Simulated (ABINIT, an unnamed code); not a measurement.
# Quasiparticle gap of CdF2 (Fm-3m) in ABINIT

Aim: the G0W0 gap of CdF2 (Fm-3m) on PBE, step by step.

Method: PBE and many-body steps on it, plane waves, in ABINIT 10.8.3.

This is a report of a sequence of runs, with most program output left out.

## 1. The starting structure

It takes space group Fm-3m (No. 225, cubic). Conventional cell: a = 5.388 Å, b = 5.388 Å, c = 5.388 Å, α = 90.00°, β = 90.00°, γ = 90.00°. Cd has 8 F at 2.33 Å nearest. F has 4 Cd at 2.33 Å nearest. Farther neighbours and most contacts between anions are not listed.

The cell and positions come from the Crystallography Open Database and are kept as given unless a step says otherwise.

## 2. Ground state

This step: ABINIT 10.8.3; DFT, PBE, plane waves, norm-conserving pseudopotentials.

The ground-state density comes first.

Contents of run.abi:

```
acell 3*1.0 Angstrom
rprim 
  0.000000000000 2.694000000000 2.694000000000
  2.694000000000 0.000000000000 2.694000000000
  2.694000000000 2.694000000000 -0.000000000000
ntypat 2
znucl 48 9
natom 3
typat 1 2 2
xred 
  0.000000000000 0.000000000000 0.000000000000
  0.250000000000 0.250000000000 0.250000000000
  0.750000000000 0.750000000000 0.750000000000
pp_dirpath "pseudos"
pseudos "Cd.upf, F.upf"
ecut 47
ngkpt 6 6 6
nshiftk 1
shiftk 0 0 0
kptopt 1
chksymbreak 0
nband 22
occopt 1
tolvrs 1e-10
nstep 60
prtwf 0
optforces 0
optstress 0
indata_prefix "in"
outdata_prefix "out"
tmpdata_prefix "tmp"
```

Run with:

```
> OMP_NUM_THREADS=1 mpirun -n 8 abinit run.abi > log
```

Wall time 9.5 s (8 MPI ranks of AMD EPYC 7R43, shared host); peak memory 0.72 GiB.

Numbers from this step:

```yaml
total_energy: -6114.7547 eV
gap: 3.144 eV
k_of_the_valence_top: -0.3333, 0.5, 0.1667
k_of_the_conduction_bottom: 0, 0, 0
least_direct_gap: 3.620 eV
```

The gap is indirect, with the least direct gap 0.48 eV higher.

## 3. Bands along the symmetry lines

Levels along a band path, at the cheap level, show where the edges lie and whether the meshes to come will hold them.

Contents of run.abi:

```
acell 3*1.0 Angstrom
rprim 
  0.000000000000 2.694000000000 2.694000000000
  2.694000000000 0.000000000000 2.694000000000
  2.694000000000 2.694000000000 -0.000000000000
ntypat 2
znucl 48 9
natom 3
typat 1 2 2
xred 
  0.000000000000 0.000000000000 0.000000000000
  0.250000000000 0.250000000000 0.250000000000
  0.750000000000 0.750000000000 0.750000000000
pp_dirpath "pseudos"
pseudos "Cd.upf, F.upf"
ecut 47
iscf -2
irdden 1
kptopt 0
nkpt 50
kpt 
  0.00000000 0.00000000 0.00000000
  0.06250000 0.00000000 0.06250000
  0.12500000 0.00000000 0.12500000
  0.18750000 0.00000000 0.18750000
  0.25000000 0.00000000 0.25000000
  0.31250000 0.00000000 0.31250000
  0.37500000 0.00000000 0.37500000
  0.43750000 0.00000000 0.43750000
  0.50000000 0.00000000 0.50000000
  0.51562500 0.03125000 0.51562500
  0.53125000 0.06250000 0.53125000
  0.54687500 0.09375000 0.54687500
  0.56250000 0.12500000 0.56250000
  0.57812500 0.15625000 0.57812500
  0.59375000 0.18750000 0.59375000
  0.60937500 0.21875000 0.60937500
  0.62500000 0.25000000 0.62500000
  0.37500000 0.37500000 0.75000000
  0.32812500 0.32812500 0.65625000
  0.28125000 0.28125000 0.56250000
  0.23437500 0.23437500 0.46875000
  0.18750000 0.18750000 0.37500000
  0.14062500 0.14062500 0.28125000
  0.09375000 0.09375000 0.18750000
  0.04687500 0.04687500 0.09375000
  0.00000000 0.00000000 0.00000000
  0.06250000 0.06250000 0.06250000
  0.12500000 0.12500000 0.12500000
  0.18750000 0.18750000 0.18750000
  0.25000000 0.25000000 0.25000000
  0.31250000 0.31250000 0.31250000
  0.37500000 0.37500000 0.37500000
  0.43750000 0.43750000 0.43750000
  0.50000000 0.50000000 0.50000000
  0.50000000 0.46875000 0.53125000
  0.50000000 0.43750000 0.56250000
  0.50000000 0.40625000 0.59375000
  0.50000000 0.37500000 0.62500000
  0.50000000 0.34375000 0.65625000
  0.50000000 0.31250000 0.68750000
  0.50000000 0.28125000 0.71875000
  0.50000000 0.25000000 0.75000000
  0.50000000 0.21875000 0.71875000
  0.50000000 0.18750000 0.68750000
  0.50000000 0.15625000 0.65625000
  0.50000000 0.12500000 0.62500000
  0.50000000 0.09375000 0.59375000
  0.50000000 0.06250000 0.56250000
  0.50000000 0.03125000 0.53125000
  0.50000000 0.00000000 0.50000000
istwfk *1
nband 24
nbdbuf 2
tolwfr 1e-08
nstep 40
prtwf 0
prtvol 0
indata_prefix "in"
outdata_prefix "out"
tmpdata_prefix "tmp"
```

The job ended after 13 s (8 MPI ranks; peak memory 0.65 GiB; 1.7 min of CPU time).

This step gave:

```yaml
gap: 3.124 eV
k_of_the_valence_top: 0.5, 0.25, 0.75
k_of_the_conduction_bottom: 0, 0, 0
least_direct_gap: 3.620 eV
```

The gap is 3.124 eV, −0.020 eV from the run before at this level.

Electronic bands along the path, in eV, zero at the top of the highest filled band:

```
    point  band 14  band 15  band 16  band 17  band 18  band 19  band 20  band 21
        Γ    -0.97    -0.50    -0.50    -0.50     3.12    12.74    12.74    12.74
  halfway    -1.83    -0.50    -0.31    -0.31     5.33    10.70    13.59    13.59
        X    -2.94    -0.51    -0.09    -0.09     8.04     9.71    11.96    14.30
  halfway    -2.67    -0.56    -0.23    -0.12     8.05    10.01    11.76    14.25
        U    -2.30    -0.95    -0.35    -0.20     7.99    10.79    11.16    14.50
jump to K    -2.30    -0.95    -0.35    -0.20     7.99    10.79    11.16    14.50
  halfway    -1.42    -1.14    -0.44    -0.41     5.62    10.69    13.12    14.00
        Γ    -0.97    -0.50    -0.50    -0.50     3.12    12.74    12.74    12.74
  halfway    -1.36    -1.12    -0.45    -0.45     4.99    10.84    13.56    13.56
        L    -1.83    -1.83    -0.39    -0.39     7.20     9.18    14.53    14.53
  halfway    -1.85    -1.49    -0.47    -0.24     7.58     9.86    12.99    13.97
        W    -1.52    -1.52    -0.60     0.00     8.10    11.53    11.72    11.72
  halfway    -2.48    -0.56    -0.53    -0.04     8.07    10.29    11.71    13.39
        X    -2.94    -0.51    -0.09    -0.09     8.04     9.71    11.96    14.30
```

## 4. Empty states on the mesh, 4×4×4 mesh, 100 bands

The sums over transitions need many empty states on a uniform mesh; this step solves for them.

Contents of run.abi:

```
acell 3*1.0 Angstrom
rprim 
  0.000000000000 2.694000000000 2.694000000000
  2.694000000000 0.000000000000 2.694000000000
  2.694000000000 2.694000000000 -0.000000000000
ntypat 2
znucl 48 9
natom 3
typat 1 2 2
xred 
  0.000000000000 0.000000000000 0.000000000000
  0.250000000000 0.250000000000 0.250000000000
  0.750000000000 0.750000000000 0.750000000000
pp_dirpath "pseudos"
pseudos "Cd.upf, F.upf"
ecut 47
ngkpt 4 4 4
nshiftk 1
shiftk 0 0 0
kptopt 1
chksymbreak 0
iscf -2
irdden 1
istwfk *1
nband 100
nbdbuf 8
tolwfr 1e-09
nstep 60
prtvol 0
indata_prefix "in"
outdata_prefix "out"
tmpdata_prefix "tmp"
```

Wall time 18 s (8 MPI ranks); peak memory 0.67 GiB; 2.4 min of CPU time.

Numbers from this step:

```yaml
gap: 3.124 eV
k_of_the_valence_top: -0.25, 0.5, 0.25
k_of_the_conduction_bottom: 0, 0, 0
least_direct_gap: 3.620 eV
k_points_computed: 8
lowest_point_of_the_top_converged_band_above_the_valence_top: 85.2242 eV
```

On this mesh the gap is 3.124 eV.

## 5. Screening, 4×4×4 mesh, 92 bands, screening to 149.7 eV

The RPA dielectric matrix is built and inverted for each q.

This step: RPA screening on PBE, plane waves, norm-conserving pseudopotentials.

Changes to run.abi since step 4:

```diff
@@ -21,10 +21,11 @@
 chksymbreak 0
-iscf -2
-irdden 1
 istwfk *1
-nband 100
-nbdbuf 8
-tolwfr 1e-09
-nstep 60
-prtvol 0
+occopt 1
+irdwfk 1
+optdriver 3
+nband 92
+ecuteps 5.5
+inclvkb 2
+awtr 1
+symchi 1
 indata_prefix "in"
```

Elapsed: 13 s, on 8 MPI ranks; peak memory 1.6 GiB.

Numbers from this step:

- ε∞ with local fields, on this mesh, along the program's q direction: 2.755
- the same without local fields: 2.909
- plasma frequency: 34.62 eV
- plane waves in the screening matrix: 169

Local fields lower ε∞ by 5 %. On a Γ-centred mesh this coarse the value itself is usually too large, while a short band sum pulls it down.

## 6. Self-energy, 4×4×4 mesh, 92 bands, screening to 149.7 eV

The self-energy is evaluated for the states that the input lists, and the levels follow from it, in one-shot runs by the linearised quasiparticle equation.

This step: G0W0 on PBE, plane waves, norm-conserving pseudopotentials.

Changes to run.abi since step 5:

```diff
@@ -24,8 +24,17 @@
 irdwfk 1
-optdriver 3
+optdriver 4
 nband 92
+gwcalctyp 0
+ecutsigx 47
+symsigma 1
+nkptgw 2
+kptgw 
+  -0.2500000000 0.5000000000 0.2500000000
+  0.0000000000 0.0000000000 0.0000000000
+bdgw 
+  16 19
+  15 21
 ecuteps 5.5
-inclvkb 2
-awtr 1
-symchi 1
+irdscr 1
+ppmodel 1
 indata_prefix "in"
```

Elapsed: 5.7 s, on 8 MPI ranks; peak memory 1.5 GiB; 43 s of CPU time.

This step gave:

```
G0W0 gap on the points computed              : 5.304 eV
starting gap on the mesh                     : 3.124 eV
k of the valence top                         : -0.25, 0.5, 0.25
k of the conduction bottom                   : 0, 0, 0
Z at the valence top                         : 0.803
Z at the conduction bottom                   : 0.875
least direct G0W0 gap on the computed points : 6.061 eV
```

The gap on the mesh goes from 3.12 eV to 5.30 eV, a correction of +2.18 eV.

Limits: finite bands, cutoff and mesh; d shell near the gap, gap tends to lie low; no spin-orbit coupling; coarse k mesh. v1 is the top filled band, c1 the lowest empty one. The levels before and after the correction (eV, zero at the valence-band top of each column):

```
           conduction bottom  valence top
Kohn-Sham               3.12         0.00
     G0W0               5.30         0.00
```

```
                         level  energy (eV)
Kohn-Sham  (-0.25 0.5 0.25) v2       -0.599
Kohn-Sham  (-0.25 0.5 0.25) v1        0.000
Kohn-Sham  (-0.25 0.5 0.25) c1        8.101
Kohn-Sham  (-0.25 0.5 0.25) c2       11.529
Kohn-Sham              Γ v3-v1       -0.496
Kohn-Sham                 Γ c1        3.124
Kohn-Sham              Γ c2-c4       12.741
     G0W0  (-0.25 0.5 0.25) v2       -0.637
     G0W0  (-0.25 0.5 0.25) v1        0.000
     G0W0  (-0.25 0.5 0.25) c1       11.379
     G0W0  (-0.25 0.5 0.25) c2       13.787
     G0W0              Γ v3-v1       -0.757
     G0W0                 Γ c1        5.304
     G0W0              Γ c2-c4       15.189
```

## 7. Where the time went

Times are wall times on 8 MPI ranks of AMD EPYC 7R43, shared host, good to a factor of about two.

```
                          step   time  share  memory (GiB)
                  ground state  9.5 s   16 %          0.72
bands along the symmetry lines   13 s   22 %          0.65
      empty states on the mesh   18 s   30 %          0.67
                     screening   13 s   22 %           1.6
                   self-energy  5.7 s   10 %           1.5
```

## 8. Outcome

```json
{"PBE gap": "3.12 eV, indirect", "G0W0 gap on the mesh": "5.30 eV", "GW settings": "4×4×4 mesh, 92 bands, screening to 149.7 eV, Godby-Needs plasmon pole", "known limits": "not at the basis limit; d shell near the gap, gap tends to lie low; no spin-orbit coupling; coarse k mesh"}
```

**Reading.** G0W0 moves the gap on the mesh from 3.12 eV to 5.30 eV (+2.18 eV), with Z of 0.80 and 0.88 at the edges. Local fields lower the RPA ε∞ on this mesh from 2.91 to 2.75; a Γ-centred mesh this coarse tends to raise both, most where the direct gap is narrow, while a short band sum lowers them. Only 2 of the mesh's irreducible points were corrected, so a valley elsewhere could overtake. Bands and cutoff are finite, so the gap is not at the basis limit. The miss can reach some tenths of an eV and take either sign; the mesh is an error of its own. In the G0W0 run levels were corrected at 2 k points alone, so a gap called «on the mesh» is the least over those, and an edge elsewhere would be missed. The 4×4×4 mesh is coarse for this cell, which bears on the long-range parts of exchange and screening. A d shell, filled or nearly so, lies near the gap. One-shot GW converges very slowly in bands there, not always from below, and on a semilocal start the gap tends to come out low; starts rich in exact exchange can overshoot instead. The many-body steps are scalar-relativistic: spin-orbit coupling is not in them.

[Paths, hosts, dates, memory and timing lines, banners, echoed tables and standing remarks are left out of the program output.]

[Logs are printed without paths, hosts, clocks, repeated set-up lines and the standing remarks that a program may print on its own settings, such as how far it seeks lower states.]

[Runs of the session that timed out or met a known fault of the program may be left out.]

[Hosts, paths, dates, database ids (printed as entryN), source tags and the programs' standing remarks are cut or masked in the printed files.]

[G0W0 gaps are taken among the corrected bands and points alone; a level outside them can change the order at an edge.]

[Where the unnamed code stands beside ABINIT at settings called matched, ABINIT's density can come from a denser mesh and the files from another edition; pairs whose starting gaps differed by over 0.03 eV were left out, so agreement reads better than it is.]
